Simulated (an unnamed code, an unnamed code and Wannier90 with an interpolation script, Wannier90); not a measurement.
# AlP (F-43m): quasiparticle bands by Wannier interpolation

Wanted: quasiparticle gap and band widths of AlP (F-43m) over the whole zone.

Calculated with the unnamed code; LDA, Wannier functions and G0W0, plane waves, PAW.

The database entry behind the starting cell differs from later determinations by our own check (0.1 to 0.3 % short, probably kX units), so it need not match the best structure at ambient conditions.

**1. The structure**

Symmetry: F-43m, No. 216, cubic system. Conventional cell: a = 5.451 Å, b = 5.451 Å, c = 5.451 Å, α = 90.00°, β = 90.00°, γ = 90.00°. Al has 4 P at 2.36 Å nearest. Nearest to P lie 4 Al at 2.36 Å. Farther neighbours are not listed.

The cell and positions come from the Crystallography Open Database and are kept as given unless a step says otherwise. The default PAW set here is soft_2. Its files were made with PBE.

**2. LDA bands**

Levels along a band path, at the cheap level, show where the edges lie and whether the meshes to come will hold them.

This step: DFT, LDA, plane waves, PAW.

File input.yaml:

```yaml
crystal:
  lattice:
    - [0.0, 2.7255, 2.7255]
    - [2.7255, 0.0, 2.7255]
    - [2.7255, 2.7255, 0.0]
  atoms:
    - { symbol: Al, position: [0.0, 0.0, 0.0] }
    - { symbol: P, position: [0.75, 0.75, 0.75] }
kpoints:
  mp_grid: { grid: [8, 8, 8] }
  band_path:
    path:
      - [[0.0, 0.0, 0.0], [-0.5, -0.5, 0.0], [-0.375, -0.375, 0.25]]
      - [[-0.375, 0.0, 0.375], [0.0, 0.0, 0.0], [0.0, 0.0, 0.5], [-0.5, -0.25, 0.25], [-0.5, -0.5, 0.0]]
    npoints: 10
hamiltonian:
  xc: lda
scf:
  occupations: { method: fermi_dirac, width: 0.02 }
  n_extra_bands: 30
output:
  eigenvalues: true
  fatbands: true
  write_density: true
  write_potential: true
  elf: true
  volumetric_format: npy
```

Started as:

```sh
$ dft run input.yaml --threads 12 --pin off --max-ram 22118MiB --backend cpu --events-out ev --progress --plain --runs-dir out
```

Numbers of over 12 decimals in the logs are rounded to 6 here.

The program printed:

```text
scf.n_extra_bands = 30 over 4 filled bands (N_el = 8.0): the run solves 34 bands
Engine: dft, aarch64-unknown-linux-gnu
Pseudopotentials: kind: paw
Pseudopotential: Al, paw, valence charge 3, recommended cutoff 420 eV (normal), Al.paw
Pseudopotential: P, paw, valence charge 5, recommended cutoff 420 eV (normal), P.paw
Functional definition: SPW92
  exchange = slater_x
  correlation = pw_c
Crystal: 2 atoms, lattice volume = 40.492 Å³
Basis set: ecut = 420 eV, 749 PW (Γ)
Bands: 34, of which v1, the nominal top of the filled ones, is band 4 counted from 1 (3 counted from 0)
Symmetry: 24 space group operations
Space group: F-43m (ITA 216), of the structure as read, at distance tolerance 3.4e-5 Å
k-points: 29 of 512 (time reversal used)
Non-local potential: Al, projectors of the file, l = 0: 2, l = 1: 2, l = 2: 1
Non-local potential: P, projectors of the file, l = 0: 2, l = 1: 2, l = 2: 2
PAW form: soft (Blöchl's): semilocal exchange-correlation on the pseudo side does not see the compensation charge
PAW frozen core: Al, regenerated for the run's functional, and the local potential with it (the file was generated under x = pbe(κ = 0.804, μ = 0.219515), c = pbe(β = 0.066725))
PAW frozen core: P, regenerated for the run's functional, and the local potential with it (the file was generated under x = pbe(κ = 0.804, μ = 0.219515), c = pbe(β = 0.066725))
PAW one-centre angular grid: Al, 110 points (default); XC on 64 Gauss nodes
PAW one-centre angular grid: P, 110 points (default); XC on 64 Gauss nodes
Initial density: superposition of atomic densities (neutral atoms: chi_scale 0, normalization atom), corrected by the library's trained network
Initial wavefunctions: pseudopotential atomic-orbital guess
Functional: x = slater, c = lda
SCF iter   1: F=—  HF=-1240.042780 eV  |F-HF|=—  |Δ(HF+E_count)|=         —  Δρ=4.28e-3  dr2=7.50e-3  ethr=1.77e-3  ⟨swp⟩=6.4  Hψ=5066  notcnv=0  defer=459
preconditioner: auto → none  [insulator: Δε(μ)=1.400 eV  Ē_g=26.790 eV  σ=0.020 eV  W_gap=1.00  n_scr=8 (ndim 8)  ℏωp=16.5 eV  f_vac=0.000  D(μ)=0.00/eV (n_scr^D=0)  ε∞_Penn≈1.4]
SCF iter   2: F=—  HF=-1240.040606 eV  |F-HF|=—  |Δ(HF+E_count)|=   2.17e-3  Δρ=1.94e-3  dr2=9.24e-4  ethr=9.38e-5  ⟨swp⟩=1.8  Hψ=1321  notcnv=0  defer=667
SCF iter   3: F=—  HF=-1240.040377 eV  |F-HF|=—  |Δ(HF+E_count)|=   2.29e-4  Δρ=4.98e-4  dr2=8.56e-5  ethr=1.15e-5  ⟨swp⟩=2.3  Hψ=369  notcnv=0  defer=687
SCF iter   4: F=—  HF=-1240.040365 eV  |F-HF|=—  |Δ(HF+E_count)|=   1.19e-5  Δρ=3.15e-5  dr2=4.61e-7  ethr=1.07e-6  ⟨swp⟩=2.0  Hψ=364  notcnv=0  defer=687
iter 5 did not close the SCF: its close was put off for the readings that it lacked (scf_convergence_deferred on its scf_iter line)
SCF iter   5: F=-1240.040365 eV  HF=-1240.040365 eV  |F-HF|=4.78e-8  |Δ(HF+E_count)|=   1.13e-7  Δρ=1.31e-5  dr2=7.09e-8  ethr=5.76e-9  ⟨swp⟩=2.1  Hψ=414  notcnv=0  defer=687
SCF iter   6: F=-1240.040365 eV  HF=-1240.040365 eV  |F-HF|=8.44e-10  |Δ(HF+E_count)|=   3.48e-8  Δρ=1.97e-6  dr2=1.14e-9  ethr=8.87e-10  ⟨swp⟩=9.7  Hψ=7818  notcnv=0
SCF 1 converged in 6 iterations: F = -1240.040365 eV  dr2 = 1.14e-9
[...]
NSCF: frozen V_eff on 62 k-points
SCF converged after 6 iterations
Free energy (F): -1240.040365 eV
Harris-Foulkes:  -1240.040365 eV  (|F-HF|=8.44e-10)
Internal energy: -1240.040365 eV  (E = F + TS)
E sigma→0 (E₀):  -1240.040365 eV
Fermi energy:    5.632231 eV
--- Per-component energies (eV) ---
  E_band       = 3.529443
  E_kinetic    = 94.217055
  E_local      = -83.752643  (includes V_loc(G=0)·N_el)
  E_nonlocal   = 46.651267
  E_hartree    = 24.694217
  E_xc         = -100.786960
  E_vxc        = -90.507261  (∫ρ·V_xc dr)
  E_paw        = -983.562454  (= ΣΔE_a)
  E_vpaw       = -12.467262  (= ΣTr[D̂ρ^β])
  E_aug_tail   = -0.000001  (compensation charges beyond the density's cutoff)
  E_ewald      = -237.673915
  E_core_change = 0.173068  (= ΣΔE_core)
  E_smearing   = -0.000000  (= −TS)
  E_closure    = -0.000000  (closes the sum)
  Σ components = -1240.040365   (vs F -1240.040365, Δ=0.00e0)
--- Band table (eV; the first three rows and the last of 29) ---
  k-point 0: bands = [-6.6233, 4.9134, 4.9134, 4.9134, 8.0615, 9.3956, 9.3956, 9.3956, ... 26 higher]
  k-point 1: bands = [-6.4492, 3.6645, 4.7633, 4.7633, 8.4977, 9.6795, 9.6795, 9.9022, ... 26 higher]
  k-point 2: bands = [-5.9585, 1.6955, 4.4666, 4.4666, 8.1132, 9.9825, 9.9825, 11.7204, ... 26 higher]
  k-point 28: bands = [-4.1924, -0.0563, 1.6863, 2.0492, 9.1313, 10.7762, 10.9241, 11.1825, ... 26 higher]
```

Wall time 1.6 s (12 threads of Arm Neoverse V2, shared host); peak memory 0.39 GiB.

This step gave:

- filled bands: 4
- gap: 1.437 eV
- valence top at: Γ
- conduction bottom at: X
- least direct gap: 3.148 eV

The gap is indirect, with the least direct gap 1.71 eV higher.

Electrostatic potential energy in the ac plane of a cell with a along [110], b along [-110] and c along [001] of the cube at fractional y = 0.000, with atoms of Al and P within 0.2 Å of it. With pseudopotentials it is smooth inside the atoms' cores, unlike the true potential.

Ten even steps from '_' (-58 eV) to '@' (10 eV), each cell a mean:
```
%%####%%@@@@@@@@%%**##%%####%%@@@@@@@@%%**##
****%%@@@@@@@@@@%%##******%%@@@@@@@@@@%%##**
%%%%@@@@@@@@@@@@@@%%%%%%%%@@@@@@@@@@@@@@%%%%
@@@@@@@@@@@@@@@@@@@@@@@@@@@@@@@@@@@@@@@@@@@@
@@@@@@@@@@@@@@@@@@@@@@@@@@@@@@@@@@@@@@@@@@@@
@@@@@@@@@@@@@@@@@@@@@@@@@@@@@@@@@@@@@@@@@@@@
@@@@@@@@@@@@@@@@@@@@@@@@@@@@@@@@@@@@@@@@@@@@
@@@@@@@@@@@@@@@@@@@@@@@@@@@@@@@@@@@@@@@@@@@@
@@@@@@@@%%##%%%%@@@@@@@@@@@@@@%%##%%%%@@@@@@
@@@@@@%%==::--**@@@@@@@@@@@@%%==::--**@@@@@@
@@@@@@**..____--%%@@@@@@@@@@**..____--%%@@@@
@@@@%%**..____--%%@@@@@@@@%%**..____--%%@@@@
####%%##==::--**%%%%######%%##==::--**%%%%##
##**##%%%%####%%%%######**##%%%%####%%%%####
%%####%%@@@@@@@@%%**%%%%####%%@@@@@@@@%%**%%
```
Columns run along a (7.7 Å; values clipped at the 3rd and 97th percentile), rows up along c (5.5 Å), edges of the conventional cell, whose origin can differ from the input's. Atoms in or near the plane, at fractional coordinates: Al at (0.50, 0.00), Al at (0.00, 0.00), P at (0.75, 0.25), P at (0.25, 0.25).

Valence density in the ac plane of a cell with a along [110], b along [-110] and c along [001] of the cube at fractional y = 0.000, with atoms of Al and P within 0.2 Å of it. It is the smooth field of the valence electrons, not physical close to the nuclei.

Ten even steps from '0' (0.02 e/Å³) to '9' (0.76 e/Å³), each cell a mean:
```
0011111111000111111110
1110000011111100000111
2110000001121100000011
1100000000111000000001
0000000000000000000000
0000000000000000000000
0000000000000000000000
0001222100000012221000
0012566410000125664100
0025778631000257786310
1137624852111376248521
1259724973212597249732
2358989974223589899742
1246677653112466776531
0123333332001233333320
```
Columns run along a (7.7 Å), rows up along c (5.5 Å), edges of the conventional cell, whose origin can differ from the input's. Atoms in or near the plane, at fractional coordinates: Al at (0.50, 0.00), Al at (0.00, 0.00), P at (0.75, 0.25), P at (0.25, 0.25).

**3. Overlaps and projections on 16×16×16**

This step: overlaps and projections of LDA states for Wannier90, plane waves, PAW.

input.yaml, the sections that differ from step 2:

```yaml
kpoints:
  mp_grid: { grid: [8, 8, 8] }
scf:
  occupations: { method: fixed }
  n_extra_bands: 30
output:
  wannier:
    kmesh: [16, 16, 16]
    projections:
      - { species: Al, l: s, shell: 3 }
      - { species: Al, l: p, shell: 3 }
      - { species: P, l: p, shell: 3 }
    minimise: false
    seedname: w
    disentanglement: { window: [-0.83, 17.29], frozen_window: [-0.83, 9.35] }
# crystal, hamiltonian: as in step 2
```

The program printed:

```text
[...]
Crystal: 2 atoms, lattice volume = 40.492 Å³
Basis set: ecut = 420 eV, 749 PW (Γ)
Bands: 34, of which v1, the nominal top of the filled ones, is band 4 counted from 1 (3 counted from 0)
Symmetry: 24 space group operations
[...]
k-points: 29 of 512 (time reversal used)
[...]
Fermi energy:    4.913346 eV
[...]
--- Band table (eV; the first three rows and the last of 29) ---
  k-point 0: bands = [-6.6233, 4.9133, 4.9133, 4.9133, 8.0614, 9.3956, 9.3956, 9.3956, ... 26 higher]
  k-point 1: bands = [-6.4493, 3.6644, 4.7632, 4.7632, 8.4976, 9.6795, 9.6795, 9.9022, ... 26 higher]
  k-point 2: bands = [-5.9586, 1.6954, 4.4665, 4.4665, 8.1131, 9.9825, 9.9825, 11.7204, ... 26 higher]
  k-point 28: bands = [-4.1925, -0.0563, 1.6862, 2.0491, 9.1312, 10.7762, 10.9241, 11.1825, ... 26 higher]
[key lines of the parts left out:]
SCF converged after 6 iterations
Free energy (F): -1240.040365 eV
```

Run time: 6.4 s. Hardware: 12 threads; peak memory 2.3 GiB.

(Continued in part 2 of 3.)

[Paths, hosts, dates, memory and timing lines, banners, echoed tables and standing remarks are left out of the program output.]

[Logs are printed without paths, hosts, clocks, repeated set-up lines and the standing remarks that a program may print on its own settings, such as how far it seeks lower states.]

[Runs of the session that timed out or met a known fault of the program may be left out.]

[Hosts, paths, dates, database ids (printed as entryN), source tags and the programs' standing remarks are cut or masked in the printed files.]
